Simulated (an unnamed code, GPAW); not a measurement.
**Second-order optical response of Ga2SeS (model structure)**

Aim: the second-order susceptibility of Ga2SeS (model structure), which has no centre of inversion. The structure is a model built here, which may or may not match a known phase. The cell is first relaxed with the unnamed code.

Program: GPAW 26.7.0. Level of theory: DFT, PBE, plane-wave PAW (GPAW data sets), scalar-relativistic, independent-particle second-harmonic generation. Results are calculated unless marked as measured.

## Step 1: Set-up

The cell holds 4 atoms: 1 Se, 2 Ga and 1 S. Cell: a = 3.669 Å, b = 3.669 Å, c = 33.025 Å, α = 90.0°, β = 90.0°, γ = 60.0°. The Se of the upper face replaced by S in a single layer of GaSe. Vacuum lies along c. The height across the vacuum is the one that the program set for its solve, not the one typed.

## Step 2: Relaxation

Spectra hang on bond lengths, so the cell is first brought to its minimum.

This step: DFT, PBE, plane-wave PAW, default files, scalar-relativistic, relaxation (unnamed code).

The input, input.yaml:

```yaml
crystal:
  lattice:
    - [3.6689089687, -2.9e-09, 0.0]
    - [1.8344544869, 3.1773683697, 0.0]
    - [0.0, 0.0, 20.74487116]
  atoms:
    - { symbol: Se, position: [0.6666666667, 0.6666666667, 0.38882735] }
    - { symbol: Ga, position: [0.0, 0.0, 0.44290587] }
    - { symbol: Ga, position: [0.0, 0.0, 0.5570461] }
    - { symbol: S, position: [0.6666666667, 0.6666666667, 0.61117265] }
  periodic: [true, true, false]
kpoints:
  mp_grid: { grid: [7, 7, 1] }
scf:
  occupations: { method: fermi_dirac, width: 0.05 }
hamiltonian:
  xc: pbe
output:
  forces: true
  stress: true
relax:
  f_tol: 0.02
  max_steps: 50
  cell: {}
```

The run is started by

```sh
$ dft run input.yaml --threads 1 --pin off --max-ram 4096MiB --backend cpu --events-out ev --progress --plain --runs-dir out
```

Numbers of over 12 decimals in the logs are rounded to 6 here.

What it wrote:

```text
[...]
cell:  # Å, volume = 396.2487 Å³
    - [3.722176, -2.9646697417205273e-9, 0]
    - [1.861088, 3.223499, 0]
    - [0, 0, 33.025049]
  atoms:
    - { symbol: Se, position: [0.666667, 0.666667, 0.241251] }
    - { symbol: Ga, position: [-3.238150488705452e-17, -8.326672684688674e-17, 0.277967] }
    - { symbol: Ga, position: [-3.238150488705452e-17, -8.326672684688674e-17, 0.352774] }
    - { symbol: S, position: [0.666667, 0.666667, 0.384289] }
[key lines of the parts left out:]
SCF converged after 9 iterations
Free energy (F): -13939.635781 eV
Fermi energy:    -4.954884 eV
P = ½ c Tr σ = 0.0243 N/m
```

It took 33 s on 1 thread of Arm Neoverse V2, shared host; peak memory 0.5 GiB.

With the open boundary the program solves in a cell lengthened to 33.0 Å along the normal; volumes below are of that cell.

The steps of the relaxation:

| step | energy less that of the first step (eV) | largest force component (eV/Å) | volume (Å³) |
| --- | --- | --- | --- |
| 1 | 0.0000 | 1.2130 | 384.99 |
| 2 | -0.1188 | 0.2130 | 391.89 |
| 3 | -0.1231 | 0.0492 | 395.18 |
| 4 | -0.1235 | 0.0050 | 396.25 |
| 5* | -0.1240 | 0.0049 | 396.25 |

Relaxation steps marked * repeat the geometry before them on a plane-wave basis chosen anew for their cell, so energy and pressure can jump there.

The run keeps the 6 symmetry operations that it works with, so distortions that break them were not tested.

| cell as run | before | after | change |
| --- | --- | --- | --- |
| a (Å) | 3.669 | 3.722 | +1.5 % |
| b (Å) | 3.669 | 3.722 | +1.5 % |

The atoms that moved most (Å, along periodic axes as changes of fractional coordinates times the final cell, across vacuum about the mean position):

| atom | dx | dy | dz | length |
| --- | --- | --- | --- | --- |
| Se1 | 0.000 | 0.000 | -0.099 | 0.099 |
| Ga3 | 0.000 | 0.000 | 0.095 | 0.095 |
| S4 | 0.000 | 0.000 | 0.012 | 0.012 |
| Ga2 | 0.000 | 0.000 | -0.008 | 0.008 |

Final coordinates:

```
Se Ga S
1.0
     3.72218    0.00000    0.00000
     1.86109    3.22350    0.00000
     0.00000    0.00000   33.02505
Se Ga S
1 2 1
Direct
  0.66667 0.66667 0.24125
  0.00000 0.00000 0.27797
  0.00000 0.00000 0.35277
  0.66667 0.66667 0.38429
```

The relaxation ends with a largest force component of 0.0049 eV/Å.

## Step 3: Ground state

First the ground state: is it a metal or has it a gap?

This step: DFT, PBE, plane-wave PAW (GPAW data sets), scalar-relativistic, ground state (GPAW 26.7.0).

The cell differs from the one that the last finished run ended in (c 33.025 → 20.745 Å).

The input, gs.py:

```python
from ase import Atoms
from ase.dft.bandgap import bandgap
from gpaw import GPAW, PW, FermiDirac

atoms = Atoms(['Se', 'Ga', 'Ga', 'S'],
              cell=[[3.722175888718, -0.000000002972, 0.000000000000],
                    [1.861087946933, 3.223498875498, 0.000000000000],
                    [0.000000000000, 0.000000000000, 20.744871160000]],
              scaled_positions=[[0.666666666667, 0.666666666667, 0.386144436000],
                                [1.000000000000, 1.000000000000, 0.444594312800],
                                [1.000000000000, 1.000000000000, 0.563685269900],
                                [0.666666666667, 0.666666666667, 0.613855564000]],
              pbc=[True, True, False])
atoms.calc = GPAW(mode=PW(450), xc='PBE', kpts={'size': (7, 7, 1), 'gamma': True},
                  occupations=FermiDirac(0.05), maxiter=150, txt='gs.txt')
print('energy (eV)', atoms.get_potential_energy())
print('Fermi level (eV)', atoms.calc.get_fermi_level())
print('valence electrons', atoms.calc.get_number_of_electrons())
print('gap (eV)', bandgap(atoms.calc, output=None)[0])
print('direct gap (eV)', bandgap(atoms.calc, direct=True, output=None)[0])
atoms.calc.write('gs.gpw')
```

The run is started by

```sh
$ OMP_NUM_THREADS=1 python gs.py
```

What it wrote:

```text
__  _  _
 | _ |_)|_||  |
 |__||  | ||/\| - 26.7.0

Versions:
  Python: 3.12.14
  ASE:    3.29.0
  Numpy:  2.5.5
  Scipy:  1.18.1
  Libxc:  7.0.0

Input parameters:
  mode=PW(ecut=450.000000),
  kpts=MonkhorstPack(size=(7, 7, 1), gamma=True),
  maxiter=150,
  occupations=Occupations(name='fermi-dirac', width=0.05, fixmagmom=False),
  xc=XC(name='PBE')

Diagonalizing LCAO Hamiltonian
Converting LCAO to pw mode

       S
[...]
|         13 |         3.148 |     0.000 |
|         14 |         3.304 |     0.000 |

Gap: 2.032 eV
Transition (v -> c):
  (s=0, k=1, n=8, [0.14, 0.14, 0.00]) -> (s=0, k=0, n=9, [0.00, 0.00, 0.00])
Direct/indirect transitions are different
Direct gap: 2.144 eV
Transition at: (s=0, k=0, n=8, [0.00, 0.00, 0.00])
vacuum-level: 3.658  # V

--- standard output ---
energy (eV) -15.845040
Fermi level (eV) -1.305808
valence electrons 18.0
gap (eV) 2.031782
direct gap (eV) 2.143681
[key lines of the parts left out:]
Converged in 11 steps
Free energy:     -15.845040
dipole moment: (12.106216, -14.967596, -0.025262)  # |e|*Ang
```

Read-outs, printed or worked out from the files:

- energy: -15.85 eV
- Fermi energy: -1.306 eV
- gap on the k-mesh: 2.032 eV
- direct gap on the mesh: 2.144 eV
- electrons: 18

There is a gap, 2.03 eV on this mesh (points off the mesh can give less).

## Step 4: Momentum matrix elements

Second-order sums need momentum matrix elements between all pairs of bands on a mesh that isn't folded by the point group.

This step: DFT, PBE, plane-wave PAW (GPAW data sets), scalar-relativistic, bands at fixed density, momentum matrix elements (GPAW 26.7.0).

The input, nlo.py:

```python
from ase.dft.bandgap import bandgap
from gpaw import GPAW, FermiDirac
from gpaw.nlopt.matrixel import make_nlodata

calc = GPAW('gs.gpw').fixed_density(kpts={'size': (18, 18, 1), 'gamma': True}, nbands=31, convergence={'bands': 25},
                                    occupations=FermiDirac(0.001), symmetry={'point_group': False, 'time_reversal': True}, txt='nlo.txt')
print('gap (eV)', bandgap(calc, output=None)[0])
print('direct gap (eV)', bandgap(calc, direct=True, output=None)[0])
print('top band over the Fermi level (eV)', min(calc.get_eigenvalues(kpt=k)[24] for k in range(len(calc.get_ibz_k_points()))) - calc.get_fermi_level())
calc.write('nlo.gpw', mode='all')
make_nlodata('nlo.gpw', ni=0, nf=25).write('mml.npz')
```

The run is started by

```sh
$ OMP_NUM_THREADS=1 python nlo.py
```

What it wrote:

```text
Diagonalizing LCAO Hamiltonian
Converting LCAO to pw mode
convergence criteria:
- Maximum integral of absolute [eigenst]ate change: 4e-08 eV^2 / valence electron
maximum number of iterations: 150

SCF iterations
|iter     |      energy | eigst |  dens |
|iter:   1||             | +2.22 |       |
|iter:   2||             | +1.19 |       |
|iter:   3||             | +0.43 |       |
[...]
|iter:  10||             | -6.70 |       |
|iter:  11||             | -7.35 |       |
|iter:  12||             | -7.77c|       |
SCF steps: 12
  __  _  _
 | _ |_)|_||  |
[...]
Python: 3.12.14
  ASE:    3.29.0
  Numpy:  2.5.5
  Scipy:  1.18.1
  Libxc:  7.0.0

Input parameters:
  mode=PW(ecut=450.000000),
  convergence={'bands': 25},
  gpts=array([ 20,  20, 105]),
  kpts=MonkhorstPack(size=(18, 18, 1), gamma=True),
  maxiter=150,
  nbands=31,
  occupations=Occupations(name='fermi-dirac', width=0.001, fixmagmom=False),
  parallel={},
  symmetry=Symmetry(point_group=False),
  xc=XC(name='PBE')

--- standard output ---
gap (eV) 2.027852
direct gap (eV) 2.143681
top band over the Fermi level (eV) 9.223193
Calculating momentum matrix elements for spin channel 0.
```

## Step 5: Second-harmonic generation

χ(2) couples two photons to one and vanishes in a crystal with a centre of inversion.

This step: DFT, PBE, plane-wave PAW (GPAW data sets), scalar-relativistic, independent-particle second-harmonic generation (GPAW 26.7.0).

The input, shg.py:

```python
import numpy as np
from gpaw.mpi import world
from gpaw.nlopt.basic import NLOData
from gpaw.nlopt.shg import get_shg

nlodata = NLOData.load('mml.npz', comm=world)
w = np.linspace(0.05, 6, 121)
for pol in ['xxy', 'xxz', 'zxx', 'zzz']:
    x = get_shg(nlodata, freqs=w, eta=0.1, pol=pol, eshift=0, gauge='lg', out_name=f'shg_{pol}.npy')
    np.savetxt(f'shg_{pol}.txt', np.c_[w, x[1].real * 1e12, x[1].imag * 1e12], fmt='%.5g', header='eV, Re and Im chi(2) in pm/V')
```

The run is started by

```sh
$ OMP_NUM_THREADS=1 python shg.py
```

What it wrote:

```text

--- standard output ---
Calculating SHG spectrum (in 1 cores).
Calculation in the lg gauge for element xxy.

Calculating SHG spectrum (in 1 cores).
Calculation in the lg gauge for element xxz.

Calculating SHG spectrum (in 1 cores).
Calculation in the lg gauge for element zxx.

Calculating SHG spectrum (in 1 cores).
Calculation in the lg gauge for element zzz.
```

Read-outs, printed or worked out from the files:

| Item | Value |
| --- | --- |
| largest chi(2) component at low energy | 60.88 nm pm/V |
| largest chi(2) at a resonance | 442.0 nm pm/V |

|χ(2)(−2ω;ω,ω)| against pump photon energy; values in nm pm/V:

| pump photon energy (eV) | xxy | xxz | zxx | zzz |
| --- | --- | --- | --- | --- |
| 0.5 | 67.8 | 4.94 | 15.7 | 14.0 |
| 1.0 | 103 | 23.7 | 43.7 | 36.0 |
| 1.5 | 169 | 77.9 | 35.6 | 112 |
| 2.0 | 259 | 117 | 106 | 61.8 |
| 2.5 | 439 | 45.9 | 98.5 | 36.3 |
| 3.0 | 265 | 77.9 | 92.1 | 199 |
| 3.5 | 240 | 80.4 | 134 | 101 |
| 4.0 | 52.7 | 54.6 | 34.6 | 57.0 |
| 4.5 | 189 | 78.4 | 63.0 | 71.8 |
| 5.0 | 94.8 | 11.1 | 19.4 | 79.7 |
| 5.5 | 57.3 | 25.1 | 41.7 | 30.9 |
| 6.0 | 8.24 | 14.8 | 10.1 | 32.8 |

## Step 6: Shift current

Without inversion, absorption moves charge within the cell, which gives a direct current under uniform light.

This step: DFT, PBE, plane-wave PAW (GPAW data sets), scalar-relativistic, independent-particle shift current (GPAW 26.7.0).

The input, shift.py:

```python
import numpy as np
from gpaw.mpi import world
from gpaw.nlopt.basic import NLOData
from gpaw.nlopt.shift import get_shift

nlodata = NLOData.load('mml.npz', comm=world)
w = np.linspace(0.0, 8, 121)
for pol in ['xxy', 'xxz', 'zxx', 'zzz']:
    x = get_shift(nlodata, freqs=w, eta=0.1, pol=pol, eshift=0, Etol=0.01, out_name=f'shift_{pol}.npy')
    np.savetxt(f'shift_{pol}.txt', np.c_[w, x[1].real * 1e6], fmt='%.5g', header='eV, sigma in uA/V^2')
```

The run is started by

```sh
$ OMP_NUM_THREADS=1 python shift.py
```

What it wrote:

```text

--- standard output ---
Calculating shift current (in 1 cores).
Calculation for element xxy.

Calculating shift current (in 1 cores).
Calculation for element xxz.

Calculating shift current (in 1 cores).
Calculation for element zxx.

Calculating shift current (in 1 cores).
Calculation for element zzz.
```

Read-outs, printed or worked out from the files:

```
largest shift conductivity in size : 36.11 nm uA/V²
```

Shift-current conductivity against photon energy; values in nm uA/V²:

| photon energy (eV) | xxy | xxz | zxx | zzz |
| --- | --- | --- | --- | --- |
| 0.00 | 0 | 0 | 0 | 0 |
| 0.25 | 0.0261 | -0.0130 | 0.0129 | 0.00716 |
| 0.50 | 0.0535 | -0.0269 | 0.0270 | 0.0151 |
| 0.75 | 0.0837 | -0.0430 | 0.0440 | 0.0249 |
| 1.00 | 0.119 | -0.0631 | 0.0663 | 0.0383 |
| 1.25 | 0.163 | -0.0911 | 0.0989 | 0.0586 |
| 1.50 | 0.223 | -0.137 | 0.153 | 0.0937 |
| 1.75 | 0.316 | -0.244 | 0.260 | 0.168 |
| 2.00 | 0.513 | -0.798 | 0.577 | 0.418 |
| 2.25 | 1.50 | -1.51 | 2.77 | 1.84 |
| 2.50 | 2.95 | -0.412 | 4.87 | 2.36 |
| 2.75 | 3.02 | -0.224 | 4.19 | 3.20 |
| 3.00 | 3.98 | -2.26 | 6.26 | 7.37 |
| 3.25 | 5.82 | -7.48 | 2.87 | 5.95 |
| 3.50 | 15.6 | -13.7 | 3.47 | -0.587 |
| 3.75 | 21.2 | -11.5 | 7.68 | -5.81 |
| 4.00 | 10.0 | -9.84 | 13.6 | -1.31 |
| 4.25 | 3.80 | -7.63 | 24.1 | 2.67 |
| 4.50 | 16.0 | -7.57 | 8.02 | 3.40 |
| 4.75 | 23.6 | -2.91 | -13.1 | 3.86 |
| 5.00 | 28.3 | -3.08 | -8.36 | 2.98 |
| 5.25 | 24.1 | -11.2 | -6.41 | 2.04 |
| 5.50 | 27.4 | -2.34 | -5.18 | -1.79 |
| 5.75 | 25.3 | -0.834 | 0.292 | -2.33 |
| 6.00 | 32.8 | 0.137 | -1.52 | 4.42 |
| 6.25 | 27.4 | -5.48 | 1.98 | -1.67 |
| 6.50 | 22.8 | -0.866 | 5.21 | -5.80 |
| 6.75 | 15.3 | 1.67 | -2.02 | -6.02 |
| 7.00 | 5.60 | 0.481 | -11.3 | 0.254 |
| 7.25 | 9.06 | -0.350 | -8.68 | -5.00 |
| 7.50 | 2.62 | 0.197 | -10.0 | -3.54 |
| 7.75 | 1.73 | 1.95 | -6.65 | -4.10 |
| 8.00 | 2.64 | 3.50 | -2.76 | -3.31 |

## Step 7: Scissors in SHG of 1 eV

The gap is opened by hand; the transitions move up and the static response falls.

This step: DFT, PBE, plane-wave PAW (GPAW data sets), scalar-relativistic, independent-particle second-harmonic generation (GPAW 26.7.0).

The input, shg.py:

```python
import numpy as np
from gpaw.mpi import world
from gpaw.nlopt.basic import NLOData
from gpaw.nlopt.shg import get_shg

nlodata = NLOData.load('mml.npz', comm=world)
w = np.linspace(0.05, 6, 121)
for pol in ['xxy', 'xxz']:
    x = get_shg(nlodata, freqs=w, eta=0.2, pol=pol, eshift=1, gauge='lg', out_name=f'shg_{pol}.npy')
    np.savetxt(f'shg_{pol}.txt', np.c_[w, x[1].real * 1e12, x[1].imag * 1e12], fmt='%.5g', header='eV, Re and Im chi(2) in pm/V')
```

The run is started by

```sh
$ OMP_NUM_THREADS=1 python shg.py
```

What it wrote:

```text

--- standard output ---
Calculating SHG spectrum (in 1 cores).
Calculation in the lg gauge for element xxy.

Calculating SHG spectrum (in 1 cores).
Calculation in the lg gauge for element xxz.
```

This step gave:

| Quantity | Value |
| --- | --- |
| largest chi(2) component at low energy | 36.12 nm pm/V |
| largest chi(2) at a resonance | 257.7 nm pm/V |

Table of |χ(2)(−2ω;ω,ω)| by pump photon energy; values in nm pm/V:

| pump photon energy (eV) | xxy | xxz |
| --- | --- | --- |
| 0.25 | 36.7 | 0.903 |
| 0.50 | 38.5 | 1.19 |
| 0.75 | 41.8 | 1.79 |
| 1.00 | 47.4 | 2.98 |
| 1.25 | 56.6 | 5.57 |
| 1.50 | 72.2 | 12.2 |
| 1.75 | 91.4 | 22.8 |
| 2.00 | 119 | 28.8 |
| 2.25 | 162 | 22.2 |
| 2.50 | 181 | 25.3 |
| 2.75 | 218 | 54.6 |
| 3.00 | 252 | 41.1 |
| 3.25 | 254 | 36.4 |
| 3.50 | 220 | 42.3 |
| 3.75 | 173 | 63.6 |
| 4.00 | 135 | 41.4 |
| 4.25 | 120 | 19.5 |
| 4.50 | 69.7 | 10.2 |
| 4.75 | 67.7 | 17.2 |
| 5.00 | 94.2 | 21.1 |
| 5.25 | 104 | 13.2 |
| 5.50 | 76.1 | 11.6 |
| 5.75 | 70.9 | 5.56 |
| 6.00 | 50.4 | 2.24 |

The low-energy χ(2) xxy goes from 60.9 to 36.1 nm pm/V.

## Step 8: Summary of results

```
largest chi(2) component at low energy (second-harmonic generation, xxy) : 60.9 nm pm/V
largest shift conductivity in size (shift current)                       : 36.1 nm uA/V²
largest chi(2) component at low energy (scissors in SHG of 1 eV, xxy)    : 36.1 nm pm/V
```

**Reading.** χ(2) at low energy, read on the largest component that both runs hold, moves in “scissors in SHG of 1 eV” (-41 %). The largest component at low energy is 60.9 nm pm/V; the highest resonance of the components run reaches 442 nm pm/V on the program's fine grid, a height that hangs on mesh and broadening. Heights and fine structure depend on the k-mesh and the broadening typed. These are independent-particle sums without local fields or excitons; the scissors shift is typed, and χ(2) falls as the gap grows. The scripts print values over the cell's volume; the tables give them times the cell height, 2.07 nm.

[Machine, clock and banner lines and Python warnings are left out of the logs.]

[Logs are printed without paths, hosts, clocks, repeated set-up lines and the standing remarks that a program may print on its own settings, such as how far it seeks lower states.]

[Hosts, paths, dates, database ids (printed as entryN), source tags and the programs' standing remarks are cut or masked in the printed files.]
